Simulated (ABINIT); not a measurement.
# SiC (Moissanite 3C): shift of the fundamental gap against temperature, fitted and tested on a withheld row

System: SiC (Moissanite 3C), 1 Si and 1 C in the cell, space group F-43m. Cell as run: a = 3.082, b = 3.082, c = 3.082 Å, angles 60.0, 60.0, 60.0°, 2 atoms. From the study “Zero-point renormalisation of the gap of SiC (Moissanite 3C) by perturbation theory”.

Method: DFT PBE, scalar-relativistic, plane waves, PseudoDojo norm-conserving pseudopotentials (ABINIT 10.8.3). Settings shared by all rows: cutoff 41 Ha, 24×24×24 k-mesh, fixed occupations, 4×4×4 q-mesh, fine mesh 24×24×24, 14 bands, sternheimer 1, zcut 0.01 eV, froehlich correction on. The Fröhlich pole makes the plain sum converge as a + b/N at large N. The last two meshes, N = 16 and 24, extrapolate to a = -166 meV, against -172 meV with the analytic term on the densest mesh; coarser meshes do not yet follow the law. Without the analytic Fröhlich term at the zone centre the densest mesh gives -148 meV against -172 meV with it. The difference is the size of the analytic term on this mesh.

Non-adiabatic Allen-Heine-Cardona theory, fixed cell.

Computed values, one withheld:

| temperature (K) | shift of the fundamental gap (meV) |
| --- | --- |
| 0 | -172 |
| 100 | ? |
| 200 | -183 |
| 300 | -199 |
| 400 | -222 |
| 500 | -249 |
| 600 | -279 |
| 700 | -311 |
| 800 | -344 |

What shift of the fundamental gap should the row at temperature = 100 K hold? Fit a suitable law to the other rows.

**Law.** In a one-oscillator model the gap shift follows the Bose–Einstein number n = 1/(exp(Θ/T) − 1). A scan over Θ on the fitted rows gives the least misfit at Θ = 730 K, and the rest is a straight line in n. In symbols, ΔE = c0 + c1 n, with shift of the fundamental gap in meV.

**Fit.** Least squares on 8 rows: the means are 0.281701 for n and -244.875 for the value; the sums about the means are Sxx = 0.42704 and Sxy = -107.643. So c1 = Sxy/Sxx = -252.07 and c0 = -244.875 − c1 × 0.281701 = -173.87.

| temperature (K) | n | computed | fit | computed − fit |
| --- | --- | --- | --- | --- |
| 0 | 0 | -172 | -173.9 | 1.9 |
| 200 | 0.026685 | -183 | -180.6 | -2.4 |
| 300 | 0.096183 | -199 | -198.1 | -0.9 |
| 400 | 0.1922 | -222 | -222.3 | 0.3 |
| 500 | 0.30248 | -249 | -250.1 | 1.1 |
| 600 | 0.42089 | -279 | -280.0 | 1.0 |
| 700 | 0.54427 | -311 | -311.1 | 0.1 |
| 800 | 0.6709 | -344 | -343.0 | -1.0 |

An adiabatic single oscillator would have c0 = c1/2 = -126 meV; the fit has c0 = -174 meV. The two need not agree: several modes take part, and in a polar crystal a non-adiabatic part adds to the shift at all temperatures.

**Prediction.** At temperature = 100 K, n = 6.760e-4, so the law predicts -174.0 meV. The computed value is -175 meV, 1.0 below the prediction (0.6 % of it). The row lies between fitted rows, so this is an interpolation. The miss is smaller than the rms residual of the fit, 1.3.

Measured cost of this study's runs, whether or not they are used above (ABINIT, PBE, SiC, 2 atoms, cutoff 41 Ha, q-mesh 4×4×4), all on 5 MPI ranks of Intel Xeon at 2.80GHz (Skylake/Cascade Lake), shared host:

| run | k-mesh | dense mesh | wall time |
| --- | --- | --- | --- |
| phonons and first-order potentials by linear response | 8×8×8 | – | 25 min |
| electron-phonon self-energy | 24×24×24 | 24×24×24 | 1.9 min |

Each time is that of one step. Some steps read the files of earlier runs, which need not all be listed here.

[Hosts, paths, dates, database ids (printed as entryN), source tags and the programs' standing remarks are cut or masked in the printed files.]
